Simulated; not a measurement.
## V_Be (site 2) (+1) in a 72-atom cell of BeH2 (Ibam)

How does the lattice of BeH2 (Ibam) respond to V_Be (site 2) at charge +1, and which states lie at the filling edge? The model is a cell of 72 host atoms with 1 Be taken out.

Main program and level: unnamed code; plane-wave PAW DFT, PBEsol; relaxation and single points of a defect supercell at fixed charge in a uniform background.

## (1) The structure

The cell holds 71 atoms: 23 Be and 48 H. Cell: a = 11.555 Å, b = 8.530 Å, c = 9.625 Å, α = 78.8°, β = 46.4°, γ = 54.8°. It derives from BeH2 (space group Ibam). Nearest the centre at fractional (0.125, 0.625, 0.875): H27 at 1.44 Å, H32 at 1.44 Å, H64 at 1.44 Å, H36 at 1.44 Å, Be19 at 2.44 Å, Be9 at 2.44 Å, Be12 at 2.44 Å, Be20 at 2.44 Å. The cell carries charge +1.

Screening for the image-charge correction: ε∞ = (3.63, 3.74, 3.59), ε0 = (4.37, 5.16, 5.26), from a response run on this crystal (DFPT, PBEsol) at that run's own cell.

The cell's shortest repeat is 8.0 Å.

Spin is on, and the cell's moment is fixed at 3 μB.

## (2) Relaxation, PBEsol

Each atom starts 0.05 Å or so off its site in a random direction: a symmetric start keeps its symmetry, and would miss off-centre moves and Jahn–Teller distortions. Forces are taken at one point at (¼, ¼, ¼). The cell holds 1 electron fewer than the neutral one, with a uniform background that keeps it neutral on the whole. The moment is locked at 3 μB to get this spin state; other moments, where tried, are runs of their own.

File qp1_M3.relax/input.yaml:

```yaml
crystal:
  lattice:
    - [0.0, 8.75735955, 7.53777216]
    - [3.99332615, 0.0, 7.53777216]
    - [3.99332615, 8.75735955, 0.0]
  atoms:
    - { symbol: Be, position: [0.125, 0.625, 0.375] }
    - { symbol: Be, position: [0.375, 0.875, 0.625] }
    - { symbol: Be, position: [0.625, 0.125, 0.875] }
    - { symbol: Be, position: [0.875, 0.375, 0.125] }
    - { symbol: Be, position: [0.375, 0.875, 0.125] }
    - { symbol: Be, position: [0.625, 0.125, 0.375] }
    - { symbol: Be, position: [0.875, 0.375, 0.625] }
    - { symbol: Be, position: [0.02468412, 0.47531588, 0.64340939] }
    - { symbol: Be, position: [0.27468412, 0.72531588, 0.89340939] }
    - { symbol: Be, position: [0.52468412, 0.97531588, 0.14340939] }
    - { symbol: Be, position: [0.77468412, 0.22531588, 0.39340939] }
    - { symbol: Be, position: [0.14340939, 0.35659061, 0.02468412] }
    - { symbol: Be, position: [0.39340939, 0.60659061, 0.27468412] }
    - { symbol: Be, position: [0.64340939, 0.85659061, 0.52468412] }
    - { symbol: Be, position: [0.89340939, 0.10659061, 0.77468412] }
    - { symbol: Be, position: [0.10659061, 0.89340939, 0.22531588] }
    - { symbol: Be, position: [0.35659061, 0.14340939, 0.47531588] }
    - { symbol: Be, position: [0.60659061, 0.39340939, 0.72531588] }
    - { symbol: Be, position: [0.85659061, 0.64340939, 0.97531588] }
    - { symbol: Be, position: [0.22531588, 0.77468412, 0.60659061] }
    - { symbol: Be, position: [0.47531588, 0.02468412, 0.85659061] }
    - { symbol: Be, position: [0.72531588, 0.27468412, 0.10659061] }
    - { symbol: Be, position: [0.97531588, 0.52468412, 0.35659061] }
    - { symbol: H, position: [0.16190418, 0.99209117, 0.24854513] }
    - { symbol: H, position: [0.41190418, 0.24209117, 0.49854513] }
    - { symbol: H, position: [0.66190418, 0.49209117, 0.74854513] }
    - { symbol: H, position: [0.91190418, 0.74209117, 0.99854513] }
    - { symbol: H, position: [0.00790883, 0.83809582, 0.40254049] }
    - { symbol: H, position: [0.25790883, 0.08809582, 0.65254049] }
    - { symbol: H, position: [0.50790883, 0.33809582, 0.90254049] }
    - { symbol: H, position: [0.75790883, 0.58809582, 0.15254049] }
    - { symbol: H, position: [0.24854513, 0.59745951, 0.66190418] }
    - { symbol: H, position: [0.49854513, 0.84745951, 0.91190418] }
    - { symbol: H, position: [0.74854513, 0.09745951, 0.16190418] }
    - { symbol: H, position: [0.99854513, 0.34745951, 0.41190418] }
    - { symbol: H, position: [0.09745951, 0.74854513, 0.99209117] }
    - { symbol: H, position: [0.34745951, 0.99854513, 0.24209117] }
    - { symbol: H, position: [0.59745951, 0.24854513, 0.49209117] }
    - { symbol: H, position: [0.84745951, 0.49854513, 0.74209117] }
    - { symbol: H, position: [0.21958051, 0.78041949, 0.46069034] }
    - { symbol: H, position: [0.46958051, 0.03041949, 0.71069034] }
    - { symbol: H, position: [0.71958051, 0.28041949, 0.96069034] }
    - { symbol: H, position: [0.96958051, 0.53041949, 0.21069034] }
    - { symbol: H, position: [0.21069034, 0.28930966, 0.46958051] }
    - { symbol: H, position: [0.46069034, 0.53930966, 0.71958051] }
    - { symbol: H, position: [0.71069034, 0.78930966, 0.96958051] }
    - { symbol: H, position: [0.96069034, 0.03930966, 0.21958051] }
    - { symbol: H, position: [0.03041949, 0.46958051, 0.78930966] }
    - { symbol: H, position: [0.28041949, 0.71958051, 0.03930966] }
    - { symbol: H, position: [0.53041949, 0.96958051, 0.28930966] }
    - { symbol: H, position: [0.78041949, 0.21958051, 0.53930966] }
    - { symbol: H, position: [0.03930966, 0.96069034, 0.78041949] }
    - { symbol: H, position: [0.28930966, 0.21069034, 0.03041949] }
    - { symbol: H, position: [0.53930966, 0.46069034, 0.28041949] }
    - { symbol: H, position: [0.78930966, 0.71069034, 0.53041949] }
    - { symbol: H, position: [0.15254049, 0.50145487, 0.25790883] }
    - { symbol: H, position: [0.40254049, 0.75145487, 0.50790883] }
    - { symbol: H, position: [0.65254049, 0.00145487, 0.75790883] }
    - { symbol: H, position: [0.90254049, 0.25145487, 0.00790883] }
    - { symbol: H, position: [0.00145487, 0.65254049, 0.58809582] }
    - { symbol: H, position: [0.25145487, 0.90254049, 0.83809582] }
    - { symbol: H, position: [0.50145487, 0.15254049, 0.08809582] }
    - { symbol: H, position: [0.75145487, 0.40254049, 0.33809582] }
    - { symbol: H, position: [0.24209117, 0.41190418, 0.84745951] }
    - { symbol: H, position: [0.49209117, 0.66190418, 0.09745951] }
    - { symbol: H, position: [0.74209117, 0.91190418, 0.34745951] }
    - { symbol: H, position: [0.99209117, 0.16190418, 0.59745951] }
    - { symbol: H, position: [0.08809582, 0.25790883, 0.00145487] }
    - { symbol: H, position: [0.33809582, 0.50790883, 0.25145487] }
    - { symbol: H, position: [0.58809582, 0.75790883, 0.50145487] }
    - { symbol: H, position: [0.83809582, 0.00790883, 0.75145487] }
  host:
    repeats: [1, 1, 1]
    atoms:
      - { symbol: Be, position: [0.125, 0.625, 0.375] }
      - { symbol: Be, position: [0.375, 0.875, 0.625] }
      # ... 70 more atoms of the perfect host
total_charge: 1
basis:
  ecutwfc: 420
  xc_grid: 2
hamiltonian:
  xc: pbesol
kpoints:
  mp_grid: { grid: [1, 1, 1], shift: [0.25, 0.25, 0.25] }
magnetization:
  spin_polarized: true
  initial_magnetization: 3
  spin_locking: { lock_magnetization: hard }
scf:
  occupations: { method: fixed }
  max_iter: 100
output:
  forces: true
  charged_corrections:
    epsilon: [3.63, 3.74, 3.59]
    static_epsilon: [4.37, 5.16, 5.26]
    defect_position: [0.125, 0.625, 0.875]
relax:
  f_tol: 0.02
  max_steps: 80
  random_displacement: { amplitude: 0.05, seed: 6066 }
checkpoint:
  write: "../qp1_M3.relax.run"
  compress: false
  write_wavefunctions: true
  write_every: 100000
```

Command:

```console
dft run input.yaml --threads 4 --pin off --max-ram 7536MiB --backend cpu --events-out ev --progress --plain --runs-dir out
```

Numbers of over 12 decimals in the logs are rounded to 6 here.

The program printed:

```text
[... repeated set-up lines and file paths are left out, and long positions are rounded to six places ...]
Engine: dft, aarch64-unknown-linux-gnu
Pseudopotentials: kind: paw
Pseudopotential: Be, paw, valence charge 2, recommended cutoff 420 eV (normal), Be.paw
Pseudopotential: H, paw, valence charge 1, recommended cutoff 420 eV (normal), H.paw
Functional definition: PBEsol
  exchange = pbesol_x
  correlation = pbesol_c
Crystal: 71 atoms, lattice volume = 527.207 Å³
Basis set: ecut = 420 eV, 10305 PW (Γ), exchange–correlation on 160×120×144 points (8 copies of the dense FFT grid, shifted against one another)
Bands: 119, of which v1, the nominal top of the filled ones, is band 47 counted from 1 (46 counted from 0)
Symmetry: 1 space group operations
k-points: 1
Non-local potential: Be, projectors of the file, l = 0: 2, l = 1: 2, l = 2: 1
Non-local potential: H, projectors of the file, l = 0: 2, l = 1: 1
PAW form: soft (Blöchl's): semilocal exchange-correlation on the pseudo side does not see the compensation charge
PAW frozen core: Be, regenerated for the run's functional, and the local potential with it (the file was generated under x = pbe(κ = 0.804, μ = 0.219515), c = pbe(β = 0.066725))
PAW one-centre angular grid: Be, 110 points (default); XC on 64 Gauss nodes
PAW one-centre angular grid: H, 110 points (default); XC on 64 Gauss nodes
Initial density: superposition of atomic densities (chi_scale 0.1, normalization cell, long waves kept (reshape's long-wave potential 0.04 eV rms))
Starting moments: Σ|m| = 3 μB on 71 of 71 sites
Initial wavefunctions: pseudopotential atomic-orbital guess
Functional: x = pbesol(κ = 0.804, μ = 0.123457), c = pbesol(β = 0.046)
SCF iter   1: F=—  HF=-2835.137794 eV  |F-HF|=—  |Δ(HF+E_count)|=         —  Δρ=4.55e-2 (↑4.22e-2 ↓4.55e-2)  dr2=3.49e1  dr2_m=7.88e-1  M=3.000 μB ∫|m|=3.031 μB  β_m=0.30  ethr=3.10e-3  ⟨swp⟩=6.0  Hψ=870  notcnv=0  defer=134
preconditioner: auto → Resta (q_TF=auto, 2.043 Å⁻¹)  ε∞=2.6  [insulator: Δε(μ)=1.397 eV  Ē_g=12.385 eV  n_scr=78 (ndim 8)  ℏωp=15.6 eV  f_vac=0.000  ε∞_Penn≈2.6]
spin=Collinear: Resta preconditioning applied to the charge; magnetization (m = ρ↑ − ρ↓) channel mixes plain (no charge-response kernel on spin).
SCF iter   2: F=—  HF=-2829.384630 eV  |F-HF|=—  |Δ(HF+E_count)|=    5.75e0  Δρ=3.12e-2 (↑2.96e-2 ↓3.12e-2)  dr2=1.70e1  dr2_m=4.15e-1  M=3.000 μB ∫|m|=3.019 μB  β_m=0.65  ethr=3.10e-3  ⟨swp⟩=3.0  Hψ=351  notcnv=0  defer=139
SCF iter   3: F=—  HF=-2824.137923 eV  |F-HF|=—  |Δ(HF+E_count)|=    5.25e0  Δρ=2.43e-3 (↑2.43e-3 ↓2.17e-3)  dr2=9.53e-2  dr2_m=1.59e-3  M=3.000 μB ∫|m|=3.035 μB  β_m=0.77  ethr=3.10e-3  ⟨swp⟩=2.0  Hψ=281  notcnv=0  defer=137
SCF iter   4: F=—  HF=-2824.174999 eV  |F-HF|=—  |Δ(HF+E_count)|=   3.71e-2  Δρ=7.56e-4 (↑4.95e-4 ↓7.56e-4)  dr2=1.35e-2  dr2_m=4.74e-4  M=3.000 μB ∫|m|=3.041 μB  β_m=0.83  ethr=1.02e-4  ⟨swp⟩=3.0  Hψ=277  notcnv=0  defer=141
SCF iter   5: F=—  HF=-2824.178921 eV  |F-HF|=—  |Δ(HF+E_count)|=   3.92e-3  Δρ=2.68e-4 (↑2.00e-4 ↓2.68e-4)  dr2=1.56e-3  dr2_m=3.41e-5  M=3.000 μB ∫|m|=3.042 μB  β_m=0.81  ethr=1.46e-5  ⟨swp⟩=2.5  Hψ=176  notcnv=0  defer=141
SCF iter   6: F=—  HF=-2824.179620 eV  |F-HF|=—  |Δ(HF+E_count)|=   6.99e-4  Δρ=4.91e-5 (↑4.12e-5 ↓4.91e-5)  dr2=4.89e-5  dr2_m=9.61e-7  M=3.000 μB ∫|m|=3.043 μB  β_m=0.84  ethr=1.68e-6  ⟨swp⟩=2.0  Hψ=290  notcnv=0  defer=141
SCF iter   7: F=-2824.179686 eV  HF=-2824.179683 eV  |F-HF|=2.78e-6  |Δ(HF+E_count)|=   6.25e-5  Δρ=1.22e-5 (↑1.13e-5 ↓1.22e-5)  dr2=3.16e-6  dr2_m=6.27e-8  M=3.000 μB ∫|m|=3.043 μB  ethr=1.08e-8  ⟨swp⟩=3.0  Hψ=432  notcnv=0
SCF 1 converged in 7 iterations: F = -2824.179686 eV  dr2 = 3.16e-6
  greatest PAW one-centre occupation: 0.414 electrons in one spin orbital (limit 2), on the H atom at site 63 (counted from 0), in its partial waves of l = 0
relax step   1: F+E_penalty+E_count = -2824.17968561 eV  Δ(F+E_penalty+E_count) = +0.000e0 eV  max|allowed force component| = 1.247e0 eV/Å  Δτ_max = 0.0000 Å  (7 SCF iters, dr2 threshold 1.00e-5 eV, accepted)
[... the SCF cycles and remarks between the steps are left out from here to the last step ...]
relax step   2: F+E_penalty+E_count = -2825.25202130 eV  Δ(F+E_penalty+E_count) = -1.072e0 eV  max|allowed force component| = 6.902e-1 eV/Å  Δτ_max = 0.1949 Å  (5 SCF iters, dr2 threshold 9.72e-5 eV, accepted)
relax step   3: F+E_penalty+E_count = -2825.72216519 eV  Δ(F+E_penalty+E_count) = -4.701e-1 eV  max|allowed force component| = 2.314e-1 eV/Å  Δτ_max = 0.1951 Å  (6 SCF iters, dr2 threshold 2.98e-5 eV, accepted)
relax step   4: F+E_penalty+E_count = -2825.80004188 eV  Δ(F+E_penalty+E_count) = -7.788e-2 eV  max|allowed force component| = 1.571e-1 eV/Å  Δτ_max = 0.1970 Å  (6 SCF iters, dr2 threshold 6.02e-6 eV, accepted)
relax step   5: F+E_penalty+E_count = -2825.82263939 eV  Δ(F+E_penalty+E_count) = -2.260e-2 eV  max|allowed force component| = 5.419e-2 eV/Å  Δτ_max = 0.0944 Å  (5 SCF iters, dr2 threshold 2.77e-6 eV, accepted)
relax step   6: F+E_penalty+E_count = -2825.82707154 eV  Δ(F+E_penalty+E_count) = -4.432e-3 eV  max|allowed force component| = 2.599e-2 eV/Å  Δτ_max = 0.0311 Å  (5 SCF iters, accepted)
relax step   7: F+E_penalty+E_count = -2825.82919650 eV  Δ(F+E_penalty+E_count) = -2.125e-3 eV  max|allowed force component| = 2.098e-2 eV/Å  Δτ_max = 0.0328 Å  (6 SCF iters, accepted)
relax step   8: F+E_penalty+E_count = -2825.83103892 eV  Δ(F+E_penalty+E_count) = -1.842e-3 eV  max|allowed force component| = 2.084e-2 eV/Å  Δτ_max = 0.0266 Å  (5 SCF iters, accepted)
relax step   9: F+E_penalty+E_count = -2825.83454926 eV  Δ(F+E_penalty+E_count) = -3.510e-3 eV  max|allowed force component| = 3.753e-2 eV/Å  Δτ_max = 0.0743 Å  (6 SCF iters, accepted)
relax step  10: F+E_penalty+E_count = -2825.84097390 eV  Δ(F+E_penalty+E_count) = -6.425e-3 eV  max|allowed force component| = 5.680e-2 eV/Å  Δτ_max = 0.1039 Å  (6 SCF iters, dr2 threshold 1.39e-6 eV, accepted)
relax step  11: F+E_penalty+E_count = -2825.84781979 eV  Δ(F+E_penalty+E_count) = -6.846e-3 eV  max|allowed force component| = 4.809e-2 eV/Å  Δτ_max = 0.0377 Å  (5 SCF iters, dr2 threshold 3.23e-6 eV, accepted)
relax step  12: F+E_penalty+E_count = -2825.87747128 eV  Δ(F+E_penalty+E_count) = -2.965e-2 eV  max|allowed force component| = 6.720e-2 eV/Å  Δτ_max = 0.1948 Å  (7 SCF iters, dr2 threshold 1.66e-6 eV, accepted)
relax step  13: F+E_penalty+E_count = -2825.90840832 eV  Δ(F+E_penalty+E_count) = -3.094e-2 eV  max|allowed force component| = 1.409e-1 eV/Å  Δτ_max = 0.1928 Å  (7 SCF iters, dr2 threshold 3.24e-6 eV, accepted)
[...]
relax step  19: F+E_penalty+E_count = -2826.46144028 eV  Δ(F+E_penalty+E_count) = -8.450e-2 eV  max|allowed force component| = 1.700e-1 eV/Å  Δτ_max = 0.1984 Å  (6 SCF iters, dr2 threshold 1.79e-5 eV, accepted)
relax step  20: F+E_penalty+E_count = -2826.51814116 eV  Δ(F+E_penalty+E_count) = -5.670e-2 eV  max|allowed force component| = 1.970e-1 eV/Å  Δτ_max = 0.1983 Å  (6 SCF iters, dr2 threshold 1.09e-5 eV, accepted)
relax step  21: F+E_penalty+E_count = -2826.56959500 eV  Δ(F+E_penalty+E_count) = -5.145e-2 eV  max|allowed force component| = 3.461e-1 eV/Å  Δτ_max = 0.1974 Å  (6 SCF iters, dr2 threshold 2.35e-5 eV, accepted)
relax step  22: F+E_penalty+E_count = -2826.61953854 eV  Δ(F+E_penalty+E_count) = -4.994e-2 eV  max|allowed force component| = 3.464e-1 eV/Å  Δτ_max = 0.1967 Å  (5 SCF iters, dr2 threshold 1.00e-4 eV, accepted)
relax step  23: F+E_penalty+E_count = -2826.66112883 eV  Δ(F+E_penalty+E_count) = -4.159e-2 eV  max|allowed force component| = 1.145e-1 eV/Å  Δτ_max = 0.2000 Å  (5 SCF iters, dr2 threshold 1.00e-4 eV, accepted)
relax step  24: F+E_penalty+E_count = -2826.67265697 eV  Δ(F+E_penalty+E_count) = -1.153e-2 eV  max|allowed force component| = 1.721e-1 eV/Å  Δτ_max = 0.2000 Å  (6 SCF iters, dr2 threshold 1.43e-6 eV, accepted)
relax step  25: F+E_penalty+E_count = -2826.54428121 eV  Δ(F+E_penalty+E_count) = +1.284e-1 eV  max|allowed force component| = 4.575e-1 eV/Å  Δτ_max = 0.2000 Å  (7 SCF iters, dr2 threshold 3.24e-6 eV, rejected (line search))
relax step  26: F+E_penalty+E_count = -2826.67955671 eV  Δ(F+E_penalty+E_count) = -6.900e-3 eV  max|allowed force component| = 3.870e-2 eV/Å  Δτ_max = 0.0573 Å  (7 SCF iters, accepted)
SCF iter   1: F=—  HF=-2826.680430 eV  |F-HF|=—  |Δ(HF+E_count)|=         —  Δρ=3.48e-4 (↑3.22e-4 ↓3.48e-4)  dr2=1.40e-3  dr2_m=1.85e-5  M=3.000 μB ∫|m|=3.125 μB  β_m=0.30  ethr=1.90e-5  ⟨swp⟩=5.0  Hψ=427  notcnv=0  defer=141
SCF iter   2: F=—  HF=-2826.680277 eV  |F-HF|=—  |Δ(HF+E_count)|=   1.53e-4  Δρ=2.47e-4 (↑2.27e-4 ↓2.47e-4)  dr2=6.95e-4  dr2_m=1.01e-5  M=3.000 μB ∫|m|=3.125 μB  β_m=0.65  ethr=1.50e-6  ⟨swp⟩=1.0  Hψ=254  notcnv=0  defer=141
SCF iter   3: F=—  HF=-2826.680134 eV  |F-HF|=—  |Δ(HF+E_count)|=   1.43e-4  Δρ=1.00e-5 (↑1.00e-5 ↓8.15e-6)  dr2=1.50e-6  dr2_m=8.74e-8  M=3.000 μB ∫|m|=3.125 μB  β_m=0.73  ethr=7.47e-7  ⟨swp⟩=2.0  Hψ=168  notcnv=0  defer=136
SCF iter   4: F=—  HF=-2826.680136 eV  |F-HF|=—  |Δ(HF+E_count)|=   1.47e-6  Δρ=2.42e-6 (↑2.42e-6 ↓2.30e-6)  dr2=8.30e-8  dr2_m=6.91e-9  M=3.000 μB ∫|m|=3.125 μB  β_m=0.83  ethr=1.08e-10  ⟨swp⟩=4.0  Hψ=516  notcnv=0
SCF iter   5: F=-2826.680136 eV  HF=-2826.680136 eV  |F-HF|=4.51e-9  |Δ(HF+E_count)|=   7.15e-8  Δρ=5.16e-7 (↑4.98e-7 ↓5.16e-7)  dr2=4.13e-9  dr2_m=3.81e-10  M=3.000 μB ∫|m|=3.125 μB  ethr=8.92e-11  ⟨swp⟩=1.5  Hψ=441  notcnv=0
SCF 27 converged in 5 iterations: F = -2826.680136 eV  dr2 = 4.13e-9
relax step  27: F+E_penalty+E_count = -2826.68013576 eV  Δ(F+E_penalty+E_count) = -5.791e-4 eV  max|allowed force component| = 8.133e-3 eV/Å  Δτ_max = 0.0117 Å  (5 SCF iters, accepted)
NSCF: frozen V_eff on 1 k-points
the band table was solved once a step of the walk had ended and its energy, with any forces and stress, was formed, with the checks that follow a solve (1560 applications of the Hamiltonian). They found nothing against the state; [...]
SCF converged after 5 iterations
Magnetization: 3.0000 μB (48.0000 up, 45.0000 down)
Absolute magnetization: 3.1254 μB (∫|ρ↑−ρ↓|, with the PAW one-centre terms)
Spin contamination: 0.0083 ħ² per cell (⟨S²⟩ above its minimum at these occupations)
Per-site moments (μB) at R_I (Å): [(0.00411968, 0.592884), (0.0014311, 0.590606), (0.00357747, 0.592011), [... 68 left out ...]
Free energy (F): -2826.680136 eV
Harris-Foulkes:  -2826.680136 eV  (|F-HF|=4.51e-9)
Internal energy: -2826.680136 eV  (E = F + TS)
E sigma→0 (E₀):  -2826.680136 eV
Fermi energy:    1.279172 (↑ 1.279172, ↓ -1.277938) eV
--- Per-component energies (eV) ---
  E_band       = -336.033001
  E_kinetic    = 1094.221782
  E_local      = -1012.123356  (includes V_loc(G=0)·N_el)
  E_nonlocal   = 178.133801
  E_hartree    = 231.741349
  E_xc         = -850.111570
  E_vxc        = -997.959755  (∫ρ·V_xc dr)
  E_paw        = -1340.022956  (= ΣΔE_a)
  E_vpaw       = -61.727851  (= ΣTr[D̂ρ^β])
  E_aug_tail   = -0.060374  (compensation charges beyond the density's cutoff)
  E_ewald      = -1128.678033
  E_core_change = 0.219221  (= ΣΔE_core)
  E_smearing   = -0.000000  (= −TS)
  E_closure    = 0.000000  (closes the sum)
  E_deformation_potential = 8.827923  (in the stress; not in F)
  Σ components = -2826.680136   (vs F -2826.680136, Δ=0.00e0)
--- Forces (eV/Å), atoms counted from 1 ---
  atom   1  Be    -0.00204031    -0.00078547    -0.00075612
  atom   2  Be    -0.00168835    -0.00277120     0.00175153
  [... 6 atoms left out ...]
  atom   9  Be     0.00181027    -0.00013514    -0.00084538
  [... 2 atoms left out ...]
  atom  12  Be    -0.00135289     0.00477916     0.00345356
  [... 6 atoms left out ...]
  atom  19  Be    -0.00003427    -0.00014189     0.00022147
  atom  20  Be    -0.00169861    -0.00173147    -0.00573089
  [... 6 atoms left out ...]
  atom  27  H      0.00220828    -0.00630675     0.00443602
  [... 4 atoms left out ...]
  atom  32  H      0.00616751    -0.00458593     0.00306548
  [... 3 atoms left out ...]
  atom  36  H     -0.00032182     0.00509708    -0.00371872
  [... 6 atoms left out ...]
  atom  43  H     -0.00813297    -0.00029322    -0.00162832
  [... 1 atom left out ...]
  atom  45  H      0.00224833    -0.00251702     0.00091705
  [... 18 atoms left out ...]
  atom  64  H      0.00512123     0.00485936    -0.00071372
  [... 7 atoms left out ...]
  max |Σ_I F_I| component: 1.43e-5 eV/Å
--- Charged-cell corrections in eV (Makov–Payne, q = +1.000 e, ε = [4.370, 5.160, 5.260]) ---
  F (periodic)     = -2826.680136  (uncorrected; the corrections below are reported, never added to it)
  E_corr1          = +0.519439  (monopole, q²α_M/2ε̄L, of the cell on which ε is isotropic)
  F Makov-Payne    = -2826.160697  (F + E_corr1; no measured alignment; for a localised charge, not one spread in a band: unchecked)
  no potential alignment in this run, which stands beside a crystal: run the host's input off dft write-host-input, and read the two finished runs by dft place-levels (neither reads a slab, a wire or a sheet, whose cell leaves a vacuum)
--- Band table (eV) ---
  k-point 0 ↑: bands = ["-8.7408", "-7.8431", "-7.5215", "-6.7994", [... 111 left out ...] "12.2409", "12.3004", "12.3491", "12.4621"]
  k-point 0 ↓: bands = ["-8.5167", "-7.6534", "-7.4277", "-6.7354", [... 111 left out ...] "12.4274", "12.4601", "12.5194", "12.6443"]
--- Relaxed structure (27 steps of the walk, 26 accepted, 0 SCFs on fresh bases) ---
  F+E_penalty+E_count = -2826.68013576 eV   max|allowed force component| = 8.133e-3 eV/Å
  atoms:
    - { symbol: Be, position: [0.118863, 0.633459, 0.376646] }
    - { symbol: Be, position: [0.357655, 0.890026, 0.631808] }
    [... 6 atoms left out ...]
    - { symbol: Be, position: [0.256458, 0.734097, 0.900799] }
    [... 2 atoms left out ...]
    - { symbol: Be, position: [0.140773, 0.326024, 0.058513] }
    [... 6 atoms left out ...]
    - { symbol: Be, position: [0.858076, 0.654475, 0.983741] }
    - { symbol: Be, position: [0.224922, 0.809861, 0.573290] }
    [... 6 atoms left out ...]
    - { symbol: H, position: [0.969208, 0.732817, 0.995006] }
    [... 4 atoms left out ...]
    - { symbol: H, position: [0.273468, 0.600749, 0.615933] }
    [... 3 atoms left out ...]
    - { symbol: H, position: [0.053470, 0.743478, 0.982050] }
    [... 6 atoms left out ...]
    - { symbol: H, position: [1.197884, 0.466246, -0.061960] }
    [... 1 atom left out ...]
    - { symbol: H, position: [0.442653, 0.542429, 0.731493] }
    [... 18 atoms left out ...]
    - { symbol: H, position: [0.264189, 0.366371, 0.850969] }
    [... 7 atoms left out ...]
```

It took 2.1 min on 4 threads of Arm Neoverse V1, shared host; peak memory 1.1 GiB; 8 min of CPU time.

[end of part 1 of 2]

[Logs are printed without paths, hosts, clocks, repeated set-up lines and the standing remarks that a program may print on its own settings, such as how far it seeks lower states.]

[Hosts, paths, dates, database ids (printed as entryN), source tags and the programs' standing remarks are cut or masked in the printed files.]

[A defect's name tells the site on which it was built; relaxed atoms can leave that site.]

[For some hosts the program warned that the k-mesh of the response run may be too coarse for force constants and the static dielectric constant; such warnings are not shown here.]
